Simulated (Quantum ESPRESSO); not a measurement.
# Magnetic state of Mn3AgN from several starts

A self-consistent run ends on one state, which hangs on the start. Several orders of Mn3AgN are started in Quantum ESPRESSO and their energies compared.

Calculated with Quantum ESPRESSO 7.5; PBE; plane waves with GBRV 1.5 PBE potentials, no spin-orbit coupling.

**1. Starting point**

Symmetry: Pm-3m, No. 221, cubic system. The conventional cell has a = 4.020 Å, b = 4.020 Å, c = 4.020 Å, α = 90.00°, β = 90.00°, γ = 90.00°. Nearest to Mn lie 2 N at 2.01 Å. Nearest to Ag lie 12 Mn at 2.84 Å. Nearest to N lie 6 Mn at 2.01 Å. Farther neighbours and most contacts between anions are not listed.

The cell comes from the Crystallography Open Database.

**2. Run 1 (ferro +++)**

The signs are those of the starting moments on the seeded atoms, the atoms that are given a moment.

pw.in

```
&CONTROL
  calculation = 'scf'
  prefix = 'pwscf'
  outdir = './tmp'
  pseudo_dir = './pseudo'
  disk_io = 'nowf'
/
&SYSTEM
  ibrav = 0
  celldm(1) = 8
  nat = 5
  ntyp = 3
  ecutwfc = 40
  ecutrho = 280
  nbnd = 50
  occupations = 'smearing'
  smearing = 'fd'
  degauss = 0.00367493
  nspin = 2
  starting_magnetization(1) = 0.2333
  starting_magnetization(2) = 0
  starting_magnetization(3) = 0
/
&ELECTRONS
  conv_thr = 1d-08
  electron_maxstep = 150
  mixing_beta = 0.3
/
ATOMIC_SPECIES
Mn     54.9380 mn_pbe_v1.5.uspp.F.UPF
Ag    107.8682 ag_pbe_v1.4.uspp.F.UPF
N      14.0070 n_pbe_v1.2.uspp.F.UPF
CELL_PARAMETERS alat
   0.9494692697417    0.0000000000000    0.0000000000000
   0.0000000000000    0.9494692697417    0.0000000000000
   0.0000000000000    0.0000000000000    0.9494692697417
ATOMIC_POSITIONS crystal
Mn      0.0000000000    0.5000000000    0.5000000000
Mn      0.5000000000    0.0000000000    0.5000000000
Mn      0.5000000000    0.5000000000    0.0000000000
Ag      0.0000000000    0.0000000000    0.0000000000
N       0.5000000000    0.5000000000    0.5000000000
K_POINTS automatic
8 8 8 0 0 0
```

On the command line:

```console
> OMP_NUM_THREADS=1 mpirun -n 2 pw.x -nk 2 -in pw.in > pw.out
```

The log of the run:

```text
Program PWSCF v.7.5 starts

     Message from routine setup:
     using ibrav=0 with symmetry is DISCOURAGED, use correct ibrav instead

     K-points division:     npool     =       2
     Subspace diagonalization in iterative solution of the eigenvalue problem:

     G-vector sticks info
     --------------------
     sticks:   dense  smooth     PW     G-vecs:    dense   smooth      PW
     Sum        1289     741    225                34697    14939    2553

     Using Slab Decomposition

     bravais-lattice index     =            0
     lattice parameter (alat)  =       8.0000  a.u.
     unit-cell volume          =     438.2407 (a.u.)^3
     number of atoms/cell      =            5
     number of atomic types    =            3
     number of electrons       =        69.00
     number of Kohn-Sham states=           50
     kinetic-energy cutoff     =      40.0000  Ry
     charge density cutoff     =     280.0000  Ry
     scf convergence threshold =      1.0E-08
     mixing beta               =       0.3000
     number of iterations used =            8  plain     mixing
     Exchange-correlation= SLA  PW   PBE  PBE
                           (   1   4   3   4   0   0   0)

     celldm(1)=   8.000000  celldm(2)=   0.000000  celldm(3)=   0.000000
     celldm(4)=   0.000000  celldm(5)=   0.000000  celldm(6)=   0.000000

     crystal axes: (cart. coord. in units of alat)
               a(1) = (   0.949469   0.000000   0.000000 )
               a(2) = (   0.000000   0.949469   0.000000 )
               a(3) = (   0.000000   0.000000   0.949469 )

     reciprocal axes: (cart. coord. in units 2 pi/alat)
               b(1) = (  1.053220  0.000000  0.000000 )
               b(2) = (  0.000000  1.053220  0.000000 )
               b(3) = (  0.000000  0.000000  1.053220 )

     PseudoPot. # 1 for Mn read from file:
     mn_pbe_v1.5.uspp.F.UPF
     Pseudo is Ultrasoft + core correction, Zval = 15.0
     Generated by new atomic code, or converted to UPF format
     Using radial grid of  859 points,  6 beta functions with:
                l(1) =   0
                l(2) =   0
                l(3) =   1
                l(4) =   1
                l(5) =   2
                l(6) =   2
     Q(r) pseudized with  8 coefficients,  rinner =    0.950   0.950   0.950
                                                       0.950   0.950

     PseudoPot. # 2 for Ag read from file:
     ag_pbe_v1.4.uspp.F.UPF
     Pseudo is Ultrasoft + core correction, Zval = 19.0
     Generated by new atomic code, or converted to UPF format
     Using radial grid of  887 points,  6 beta functions with:
                l(1) =   0
                l(2) =   0
                l(3) =   1
                l(4) =   1
                l(5) =   2
                l(6) =   2
     Q(r) pseudized with  6 coefficients,  rinner =    1.300   1.300   1.300
                                                       1.300   1.300

     PseudoPot. # 3 for N  read from file:
     n_pbe_v1.2.uspp.F.UPF
     Pseudo is Ultrasoft + core correction, Zval =  5.0
     Generated by new atomic code, or converted to UPF format
     Using radial grid of  729 points,  4 beta functions with:
                l(1) =   0
                l(2) =   0
                l(3) =   1
                l(4) =   1
     Q(r) pseudized with  8 coefficients,  rinner =    0.900   0.900   0.900

     atomic species   valence    mass     pseudopotential
     Mn               15.00    54.93800     Mn( 1.00)
     Ag               19.00   107.86820     Ag( 1.00)
     N                 5.00    14.00700     N ( 1.00)

     Starting magnetic structure
     atomic species   magnetization
     Mn              0.233
     Ag              0.000
     N               0.000

     48 Sym. Ops., with inversion, found

   Cartesian axes

     site n.     atom                  positions (alat units)
         1        Mn     tau(   1) = (   0.0000000   0.4747346   0.4747346  )
         2        Mn     tau(   2) = (   0.4747346   0.0000000   0.4747346  )
         3        Mn     tau(   3) = (   0.4747346   0.4747346   0.0000000  )
         4        Ag     tau(   4) = (   0.0000000   0.0000000   0.0000000  )
         5        N      tau(   5) = (   0.4747346   0.4747346   0.4747346  )

     number of k points=    35  Fermi-Dirac smearing, width (Ry)=  0.0037
                       cart. coord. in units 2pi/alat
        k(    1) = (   0.0000000   0.0000000   0.0000000), wk =   0.0019531
        k(    2) = (   0.0000000   0.0000000   0.1316525), wk =   0.0117188
        k(    3) = (   0.0000000   0.0000000   0.2633050), wk =   0.0117188
        k(    4) = (   0.0000000   0.0000000   0.3949575), wk =   0.0117188
        k(    5) = (   0.0000000   0.0000000  -0.5266100), wk =   0.0058594
        [... 30 further k-points ...]

     Dense  grid:    34697 G-vectors     FFT dimensions: (  45,  45,  45)

     Smooth grid:    14939 G-vectors     FFT dimensions: (  32,  32,  32)

     Check: negative core charge=   -0.000053
     Generating pointlists ...
     new r_m :   0.1958 (alat units)  1.5666 (a.u.) for type    1
     new r_m :   0.2769 (alat units)  2.2155 (a.u.) for type    2
     new r_m :   0.1958 (alat units)  1.5666 (a.u.) for type    3

     Initial potential from superposition of free atoms

     starting charge      66.9997, renormalised to      69.0000
     Starting wfcs are   56 randomized atomic wfcs

     Self-consistent Calculation

     iteration #  1     ecut=    40.00 Ry     beta= 0.30
     Davidson diagonalization with overlap
     ethr =  1.00E-02,  avg # of iterations =  2.6

     total energy              =    -947.52554759 Ry
     estimated scf accuracy    <       7.21411664 Ry

     total magnetization       =     8.77 Bohr mag/cell
     absolute magnetization    =     8.86 Bohr mag/cell

     iteration #  2     ecut=    40.00 Ry     beta= 0.30
     Davidson diagonalization with overlap
     ethr =  1.00E-02,  avg # of iterations =  2.0

     total energy              =    -949.20917800 Ry
     estimated scf accuracy    <       1.24490469 Ry

     total magnetization       =     8.99 Bohr mag/cell
     absolute magnetization    =     9.55 Bohr mag/cell

     iteration #  3     ecut=    40.00 Ry     beta= 0.30
     Davidson diagonalization with overlap
     ethr =  1.80E-03,  avg # of iterations =  2.1

     total energy              =    -949.39828564 Ry
     estimated scf accuracy    <       0.04314258 Ry

     total magnetization       =     9.75 Bohr mag/cell
     absolute magnetization    =    10.19 Bohr mag/cell

     [... further iterations left out ...]

     iteration # 10     ecut=    40.00 Ry     beta= 0.30
     Davidson diagonalization with overlap
     ethr =  1.75E-08,  avg # of iterations =  2.1

     total energy              =    -949.41506675 Ry
     estimated scf accuracy    <       0.00000110 Ry

     total magnetization       =    10.00 Bohr mag/cell
     absolute magnetization    =    10.65 Bohr mag/cell

     iteration # 11     ecut=    40.00 Ry     beta= 0.30
     Davidson diagonalization with overlap
     ethr =  1.60E-09,  avg # of iterations =  2.1

     total energy              =    -949.41506709 Ry
     estimated scf accuracy    <       0.00000006 Ry

     total magnetization       =    10.00 Bohr mag/cell
     absolute magnetization    =    10.65 Bohr mag/cell

     iteration # 12     ecut=    40.00 Ry     beta= 0.30
     Davidson diagonalization with overlap
     ethr =  8.23E-11,  avg # of iterations =  2.2

     total energy              =    -949.41506715 Ry
     estimated scf accuracy    <       0.00000005 Ry

     total magnetization       =    10.00 Bohr mag/cell
     absolute magnetization    =    10.65 Bohr mag/cell

     iteration # 13     ecut=    40.00 Ry     beta= 0.30
     Davidson diagonalization with overlap
     ethr =  6.92E-11,  avg # of iterations =  1.9

     Magnetic moment per site  (integrated on atomic sphere of radius R)
     atom   1 (R=0.196)  charge= 12.1545  magn=  2.9439
     atom   2 (R=0.196)  charge= 12.1545  magn=  2.9439
     atom   3 (R=0.196)  charge= 12.1545  magn=  2.9439
     atom   4 (R=0.277)  charge= 17.6532  magn=  0.0576
     atom   5 (R=0.196)  charge=  4.3997  magn= -0.0817

     End of self-consistent calculation

     [... lines left out ...]
     the Fermi energy is    15.7126 ev

!    total energy              =    -949.41506721 Ry
     estimated scf accuracy    <          2.8E-09 Ry
     smearing contrib. (-TS)   =      -0.00135576 Ry
     internal energy E=F+TS    =    -949.41371145 Ry

     The total energy is F=E-TS. E is the sum of the following terms:
     one-electron contribution =    -425.21055497 Ry
     hartree contribution      =     246.83113577 Ry
     xc contribution           =    -114.29556952 Ry
     ewald contribution        =    -656.73872272 Ry

     total magnetization       =    10.00 Bohr mag/cell
     absolute magnetization    =    10.65 Bohr mag/cell

     convergence has been achieved in  13 iterations

=------------------------------------------------------------------------------=
   JOB DONE.
=------------------------------------------------------------------------------=
```

Elapsed: 49 s, on 2 MPI ranks of Arm Neoverse V2, shared host; peak memory 0.37 GiB; 98 s of CPU time.

Spin moment in the atom's sphere by atom:

```
atom  spin moment in the atom's sphere (μB)
 Mn1                                   2.94
 Mn2                                   2.94
 Mn3                                   2.94
 Ag4                                   0.06
  N5                                  -0.08
```

This step gave:

```yaml
smearing_term_ts: 0.01845 eV
magnetization: 9.999 μB
absolute_magnetization: 10.65 μB
final_state: ferromagnetic
```

[end of part 1 of 2]

[Logs and program files are shortened in this print: banners, set-up blocks, solver, clock and traceback lines can be left out without a mark of their own.]

[Logs are printed without paths, hosts, clocks, repeated set-up lines and the standing remarks that a program may print on its own settings, such as how far it seeks lower states.]

[Hosts, paths, dates, database ids (printed as entryN), source tags and the programs' standing remarks are cut or masked in the printed files.]

[Where a cell is said to come from a database of computed structures, the database is the Materials Project.]
